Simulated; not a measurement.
# HfS2 (model structure): what the settings do to the optical spectrum, part 2 of 2

Settings are changed, step by step, from a base run on HfS2 (model structure). The cell was made here by substitution or stacking, whether or not such a phase is known.

DFT, PBE, plane-wave PAW, default files, scalar-relativistic, independent-particle optical response without local fields.

So far. Step 4 (Spin-orbit coupling): The static polarisability hardly moves (4.485 to 4.485 Å), the least direct gap goes from 2.07 to 1.98 eV, the onset goes from 2.07 to 1.98 eV and the strongest peak goes from 2.57 to 2.61 eV, at 7.2 times the base run's time. Step 5 (Open boundary along the normal): The static polarisability stays at 4.49 Å, the least direct gap stays at 2.07 eV, the onset stays at 2.07 eV and the strongest peak stays at 2.57 eV, at 2.2 times the base run's time.

## (6) One more variant

In this try the input is made faulty on purpose, to show what that does.

Contents of input.yaml:

```yaml
crystal:
  lattice:
    - [3.6525492013, 3.0e-09, 0.0]
    - [-1.8262746032, 3.1632003954, 0.0]
    - [0.0, 0.0, 17.89]
  atoms:
    - { symbol: Hf, position: [0.0, 0.0, 0.5] }
    - { symbol: S, position: [0.3333333333, 0.6666666667, 0.4192190884] }
    - { symbol: S, position: [0.6666666667, 0.3333333333, 0.5807809116] }
kpoints:
  mp_grid: { grid: [8, 8, 1] }
scf:
  occupations: { method: fixed }
  max_iter: 60
hamiltonian:
  xc: pbe
  pseudopotentials: { kind: paw }
output:
  optics:
    e_range: [0, 15]
    de: 0.05
    sigma: 0.1
    nscf_kmesh: { grid: [15, 15, 1] }
    bands: { spectra_wanted_up_to: 15 }
basis:
  ecutwfc: 60
```

The run is started by

```sh
$ dft run input.yaml --threads 4 --pin off --max-ram 8192MiB --backend cpu --events-out ev --progress --plain --runs-dir out
```

Numbers of over 12 decimals in the logs are rounded to 6 here.

Log:

```text
Warning: basis.ecutwfc = 60 eV is below the records' recommended 420 eV, and the density's cutoff is lower with it unless basis.ecutrho_ratio is high enough to keep the records' density cutoff: compare with a run at a higher cutoff
Warning: basis.ecutrho_ratio 4 (ecutrho = 240 eV, dense FFT grid 10×10×48): the grid does not resolve the core-correction charge of Hf (measure 10.50 e/Å^2.5), S (4.08); warned from 0.08. The energy and each atom's force then go with where the atoms sit on the grid: [figures from the program's tests cut] If this deck is also warned that a cutoff or its ratio is below what is recommended, mend that before anything bel [...]
[...]
Crystal: 3 atoms, lattice volume = 206.696 Å³
Basis set: ecut = 60 eV, 203 PW (Γ)
Bands: 23, of which v1, the nominal top of the filled ones, is band 19 counted from 1 (18 counted from 0)
Symmetry: 12 space group operations
[...]
k-points: 10 of 64
[...]
SCF iter   1: F=—  HF=-17126.747717 eV  |F-HF|=—  |Δ(HF+E_count)|=         —  Δρ=1.03e0  dr2=3.13e3  ethr=1.77e-3  ⟨swp⟩=5.8  Hψ=1097  notcnv=0  defer=19
[...]
SCF iter  15: F=-15294.945422 eV  HF=-15294.945422 eV  |F-HF|=1.27e-11  |Δ(HF+E_count)|=  2.36e-11  Δρ=1.13e-8  dr2=4.64e-13  ethr=1.00e-12  ⟨swp⟩=14.0  Hψ=1369  notcnv=0
SCF 1 converged in 15 iterations: F = -15294.945422 eV  dr2 = 4.64e-13
[...]
NSCF: frozen V_eff on 27 k-points
[...]
output.optics treated this state as an insulator: at every k-point that it summed the same number of bands is full, by the fillings or by a gap over which no carriers count (output.optics.smearing_carriers). But over those k-points and any high-symmetry points off the mesh that the run solved, at its own density, the highest filled band and the lowest empty one do not stand apart: band 18 reaches -12.1726 eV at k = (0.0000, 0.0000, 0.0000) and band 19 falls to -13.6630 eV at k = (0.5000, -0.0000, 0.0000) (bands counted from 0, k in fractional coordinates): by these levels they overlap by 1.490 eV. [rest of the remark cut]
output.optics: what the bands over the 44 summed would add to eps1, eps2 and the energy-loss function is held between a lower and an upper bound (2 Lanczos steps). eps1, eps2 and their loss function (loss_summed_bands) are given on every row as the summed bands alone make them. Along an axis, on a row where the two bounds hold the loss function to about 1 % of the greater of itself and 0.5 % of |1/eps|, its cell (loss_completed) is given, with the completed eps1 and eps2 that it is formed of (a cell that is left empty reads nan in the table and null in the record). The two bounds hold it so along every axis on all 301 rows up to 15.000 eV. [rest of the remark cut]
SCF converged after 15 iterations
Free energy (F): -15294.945422 eV
[...]
Internal energy: -15294.945422 eV  (E = F + TS)
E sigma→0 (E₀):  -15294.945422 eV
Fermi energy:    -12.172576 eV
[...]
--- Band table (eV; the first three rows and the last of 10) ---
  k-point 0: bands = [... 15 lower, -19.0474, -19.0474, -14.2115, -12.1726, -9.8991, -9.8991, -8.5108, -8.5108]
  k-point 1: bands = [... 15 lower, -22.4988, -20.7855, -20.0932, -14.3703, -11.3429, -11.0142, -10.6822, -10.3272]
  k-point 2: bands = [... 15 lower, -23.0399, -21.3680, -20.7249, -14.7107, -12.3029, -11.9516, -11.9206, -11.1119]
  k-point 9: bands = [... 15 lower, -18.0352, -17.9004, -16.8100, -13.1012, -12.7553, -12.3173, -12.0419, -10.3932]
```

Wall time 7.3 s (4 threads of Intel Xeon Platinum 8488C (Sapphire Rapids), shared host); peak memory 0.63 GiB.

Reading the cycles: dr2 is the Hartree energy of the density residual (eV), the measure of convergence; HF is the Harris–Foulkes estimate of the energy, which meets the free energy F at convergence.

The run finished. A setting was moved off its sound value on purpose, so it serves as a test and not as the result.

The fault put into the input: a cutoff far too low (basis = {"ecutwfc": 60}).

The base run's input doesn't have this fault.

The static polarisability goes from 4.49 to 25.0 Å, the least direct gap goes from 2.07 to 0.198 eV, the onset goes from 2.07 to 0.198 eV and the strongest peak goes from 2.57 to 2.22 eV, in 28 % of the base run's time.

The absorbance of the free sheet has structure finer than the step of the table below, so its rows give means over 0.5 eV, whole bins alone (the curve runs from 0 to 15 eV). Peaks (eV: height): sound run 2.55: 20.6, 4.60: 7.10, 5.35: 18.4, 6.35: 18.4, 8.80: 12.0, 9.80: 11.6, 13.35: 9.44; this run 2.20: 13.7, 2.70: 10.5, 6.10: 8.04, 8.30: 10.1, 9.10: 11.4, 10.25: 12.8, 10.90: 7.14.

The runs together. Absorbance of the free sheet against photon energy; means over each step:

```
photon energy (eV)  sound run (%)  this run (%)
               0.5              0          2.08
               1.0              0          2.82
               1.5              0          2.11
               2.0           1.64          6.27
               2.5           15.4          9.87
               3.0           8.54          5.83
               3.5           3.87          2.61
               4.0           3.13          4.88
               4.5           5.30          3.57
               5.0           6.44          2.28
               5.5           15.6          4.76
               6.0           14.8          6.90
               6.5           15.1          5.17
               7.0           14.3          5.77
               7.5           10.4          3.66
               8.0           9.79          4.55
               8.5           9.31          7.06
               9.0           10.4          10.6
               9.5           9.44          9.48
              10.0           10.8          11.0
              10.5           7.31          7.79
              11.0           6.42          5.59
              11.5           5.86          4.71
              12.0           7.25          4.11
              12.5           7.04          5.38
              13.0           7.25          4.20
              13.5           7.89          2.59
              14.0           7.12          3.06
              14.5           5.27          2.04
```

## (7) Coarser mesh, 9×9×1

The spectrum is a sum over the zone, so the mesh is the first thing to converge.

Edit input.yaml of step 6 so:

```diff
@@ -13,3 +13,2 @@
   occupations: { method: fixed }
-  max_iter: 60
 hamiltonian:
@@ -22,5 +21,3 @@
     sigma: 0.1
-    nscf_kmesh: { grid: [15, 15, 1] }
+    nscf_kmesh: { grid: [9, 9, 1] }
     bands: { spectra_wanted_up_to: 15 }
-basis:
-  ecutwfc: 60
```

Log:

```text
[...]
Crystal: 3 atoms, lattice volume = 206.696 Å³
Basis set: ecut = 420 eV, 3935 PW (Γ)
Bands: 23, of which v1, the nominal top of the filled ones, is band 19 counted from 1 (18 counted from 0)
[...]
k-points: 10 of 64
[...]
SCF 1 converged in 10 iterations: F = -17530.204068 eV  dr2 = 5.03e-13
[...]
SCF converged after 10 iterations
Free energy (F): -17530.204068 eV
[...]
Fermi energy:    -1.439906 eV
[...]
(head of the table of spectra)
# eps_inf(xx yy zz) = 4.150669 4.150669 2.826922
# eps_inf_bands = all
# eps_inf_summed_bands(xx yy zz) = 4.136418 4.136418 2.812169
# eps_inf_completed(xx yy zz) = 4.150669 4.150669 2.826922
# k_sum = mesh_cells
# eps2_relative_error = 0.0016
# eps_inf_relative_error = 0.0039
# f_sum_n_eff(xx yy zz) = 21.194657 21.194657 21.124045 of n_electrons = 38.000000
# f_sum_n_eff_momentum_only(xx yy zz) = 22.970855 22.970855 22.973185
# n_bands = 60
# n_bands_set_by = photon_energy
# valid_up_to_ev = 20.516967
# evaluated_top_ev = 84.450000
# all_electron_strengths = true
# band_completion = completed
# lanczos_steps = 7
# wanted_up_to_ev = 15.000000
# change_inside_cells = 0.0003 (estimated)
```

Wall time 18 s (4 threads); peak memory 0.95 GiB; 47 s of CPU time.

Numbers from this step:

```
strongest absorbance peak                           : 2.569 eV
peak absorbance                                     : 20.70 %
bands summed                                        : 60
spectra valid up to                                 : 20.52 eV
program's estimate of the k-sum error in Im epsilon : 0.16 %
electrons in the f-sum                              : 21.19
```

The absorbance of the free sheet has structure finer than the step of the table below, so its rows give means over 0.5 eV, whole bins alone (the curve runs from 0 to 15 eV). Peaks (eV: height): base run 2.55: 20.6, 4.60: 7.10, 5.35: 18.4, 6.35: 18.4, 8.80: 12.0, 9.80: 11.6, 13.35: 9.44; coarser mesh, 9×9×1 2.55: 20.6, 4.60: 7.10, 5.35: 18.5, 6.35: 18.4, 8.80: 12.0, 9.80: 11.6, 13.35: 9.43.

The runs together. Table of absorbance of the free sheet by photon energy; means over each step:

```
photon energy (eV)  base run (%)  coarser mesh, 9×9×1 (%)
               1.5             0                        0
               2.0          1.64                     1.64
               2.5          15.4                     15.3
               3.0          8.54                     8.54
               3.5          3.87                     3.88
               4.0          3.13                     3.14
               4.5          5.30                     5.30
               5.0          6.44                     6.44
               5.5          15.6                     15.6
               6.0          14.8                     14.8
               6.5          15.1                     15.1
               7.0          14.3                     14.3
               7.5          10.4                     10.4
               8.0          9.79                     9.79
               8.5          9.31                     9.31
               9.0          10.4                     10.4
               9.5          9.44                     9.44
              10.0          10.8                     10.8
              10.5          7.31                     7.31
              11.0          6.42                     6.42
              11.5          5.86                     5.86
              12.0          7.25                     7.25
              12.5          7.04                     7.04
              13.0          7.25                     7.25
              13.5          7.89                     7.89
              14.0          7.12                     7.12
              14.5          5.27                     5.28
```

The static polarisability stays at 4.49 Å, the least direct gap stays at 2.07 eV, the onset stays at 2.07 eV and the strongest peak stays at 2.57 eV, in 68 % of the base run's time.

## (8) Functional LDA

Another local or semilocal functional on the same cell shows how much of the result is the choice of functional.

This step: DFT, LDA, plane-wave PAW, default files, scalar-relativistic, independent-particle optical response without local fields.

Edit input.yaml of step 7 so:

```diff
@@ -14,3 +14,3 @@
 hamiltonian:
-  xc: pbe
+  xc: lda
   pseudopotentials: { kind: paw }
@@ -21,3 +21,3 @@
     sigma: 0.1
-    nscf_kmesh: { grid: [9, 9, 1] }
+    nscf_kmesh: { grid: [15, 15, 1] }
     bands: { spectra_wanted_up_to: 15 }
```

Log:

```text
[...]
Crystal: 3 atoms, lattice volume = 206.696 Å³
Basis set: ecut = 420 eV, 3935 PW (Γ)
Bands: 23, of which v1, the nominal top of the filled ones, is band 19 counted from 1 (18 counted from 0)
[...]
k-points: 10 of 64
[...]
SCF 1 converged in 9 iterations: F = -17220.476269 eV  dr2 = 8.32e-12
[...]
SCF converged after 9 iterations
Free energy (F): -17220.476269 eV
[...]
Fermi energy:    -1.606610 eV
[...]
(head of the table of spectra)
# eps_inf(xx yy zz) = 4.481188 4.481188 2.899610
# eps_inf_bands = all
# eps_inf_summed_bands(xx yy zz) = 4.466857 4.466857 2.884764
# eps_inf_completed(xx yy zz) = 4.481188 4.481188 2.899610
# k_sum = mesh_cells
# eps2_relative_error = 0.0007
# eps_inf_relative_error = 0.0038
# f_sum_n_eff(xx yy zz) = 21.154845 21.154845 21.086016 of n_electrons = 38.000000
# f_sum_n_eff_momentum_only(xx yy zz) = 23.045404 23.045404 23.050719
# n_bands = 60
# n_bands_set_by = photon_energy
# valid_up_to_ev = 20.599465
# evaluated_top_ev = 84.500000
# all_electron_strengths = true
# band_completion = completed
# lanczos_steps = 7
# wanted_up_to_ev = 15.000000
# change_inside_cells = 0.0002 (estimated)
```

Run time: 27 s. Hardware: 4 threads; peak memory 1.2 GiB; 84 s of CPU time.

Read-outs, printed or worked out from the files:

```
static polarisability along x                         : 4.956 Å
onset (0.5 % absorbance, or the direct gap if higher) : 1.899 eV
strongest absorbance peak                             : 2.427 eV
peak absorbance                                       : 20.97 %
least direct gap on the mesh                          : 1.899 eV
spectra valid up to                                   : 20.60 eV
program's estimate of the k-sum error in Im epsilon   : 0.07 %
electrons in the f-sum                                : 21.15
```

The absorbance of the free sheet has structure finer than the step of the table below, so its rows give means over 0.25 eV, whole bins alone (the curve runs from 0 to 15 eV). Peaks (eV: height): base run 2.550: 20.6, 4.600: 7.10, 5.350: 18.4, 6.350: 18.4, 8.800: 12.0, 9.800: 11.6, 13.350: 9.44; functional LDA 2.450: 20.8, 4.450: 7.42, 5.250: 16.5, 6.250: 18.0, 6.850: 15.5, 8.700: 11.7, 13.300: 8.79.

The runs together. Absorbance of the free sheet against photon energy; means over each step:

```
photon energy (eV)  base run (%)  functional LDA (%)
              1.50             0              4.0e-5
              1.75       0.00176               0.302
              2.00          1.02                4.07
              2.25          6.74                13.8
              2.50          17.9                18.0
              2.75          14.1                10.2
              3.00          8.28                6.41
              3.25          5.41                4.34
              3.50          3.77                3.19
              3.75          3.01                2.95
              4.00          3.09                3.40
              4.25          3.67                4.90
              4.50          5.86                6.20
              4.75          4.69                4.58
              5.00          5.65                9.98
              5.25          13.9                16.0
              5.50          15.9                14.1
              5.75          13.5                13.7
              6.00          14.9                16.1
              6.25          16.8                16.9
              6.50          15.0                13.3
              6.75          13.4                14.4
              7.00          14.8                14.2
              7.25          12.9                12.0
              7.50          10.3                9.94
              7.75          9.21                9.74
              8.00          10.4                9.89
              8.25          8.93                9.17
              8.50          8.78                9.53
              8.75          11.2                10.9
              9.00          10.2                9.59
              9.25          9.21                9.11
              9.50          9.16                9.62
              9.75          11.0                10.7
             10.00          10.7                10.1
             10.25          9.46                7.57
             10.50          6.94                6.64
             10.75          6.76                6.68
             11.00          6.48                6.16
             11.25          5.76                5.60
             11.50          5.76                6.02
             11.75          6.76                6.87
             12.00          7.16                7.15
             12.25          7.92                7.39
             12.50          6.81                6.45
             12.75          6.38                6.66
             13.00          7.22                7.50
             13.25          8.59                8.39
             13.50          7.95                7.13
             13.75          6.83                6.70
             14.00          7.42                7.07
             14.25          6.10                5.58
             14.50          5.21                4.83
             14.75          4.95                5.14
```

The static polarisability goes from 4.49 to 4.96 Å, the least direct gap goes from 2.07 to 1.90 eV, the onset goes from 2.07 to 1.90 eV and the strongest peak goes from 2.57 to 2.43 eV, at about the same cost.

## (9) Runs side by side

Missteps, static runs and runs along another axis are left out of this table.

Times are for 4 threads of Intel Xeon Platinum 8488C (Sapphire Rapids), shared host. Results by setting:

```
no.                             run  static polarisability along x (Å)  onset (0.5 % absorbance, or the direct gap if higher) (eV)  strongest absorbance peak (eV)     time  memory (GiB)
  1                        spectrum                              4.485                                                       2.072                           2.570     26 s           1.1
  2             spin-orbit coupling                              4.485                                                       1.981                           2.613  3.1 min           2.1
  3  open boundary along the normal                              4.485                                                       2.072                           2.570     57 s           1.6
  4             coarser mesh, 9×9×1                              4.485                                                       2.072                           2.569     18 s          0.95
  5                  functional LDA                              4.956                                                       1.899                           2.427     27 s           1.2
```

## (10) Results

```
static polarisability along x                         : 4.49 Å
onset (0.5 % absorbance, or the direct gap if higher) : 2.07 eV
strongest absorbance peak                             : 2.57 eV
peak absorbance                                       : 20.7 %
```

In words: The static polarisability, missteps apart, moves most in “functional LDA” (+10 %). It changes by under 1 % in “spin-orbit coupling”, “open boundary along the normal” and “coarser mesh, 9×9×1”. Lines 0.1 eV wide carry a tail of absorption under the direct gap, past the threshold already at 1.99 eV. Across the runs of step 9 the static polarisability along x runs from 4.48 Å (spin-orbit coupling) to 4.96 Å (functional LDA), while the wall time spans a factor of 11. Excitons and phonon-assisted transitions are missing, and so are local fields; PBE gaps are as a rule too small, which pulls the onset down and the polarisability up. In the base run ε includes the program's bounded estimate of what the bands above those summed add. Spin-orbit coupling is left out of the base run although heavy atoms are present. In the base run the cell is 17.9 Å high, and the in-plane polarisability is (ε − 1) times that height over 4π; a run in another cell uses its own height.

[Logs are printed without paths, hosts, clocks, repeated set-up lines and the standing remarks that a program may print on its own settings, such as how far it seeks lower states.]

[Hosts, paths, dates, database ids (printed as entryN), source tags and the programs' standing remarks are cut or masked in the printed files.]
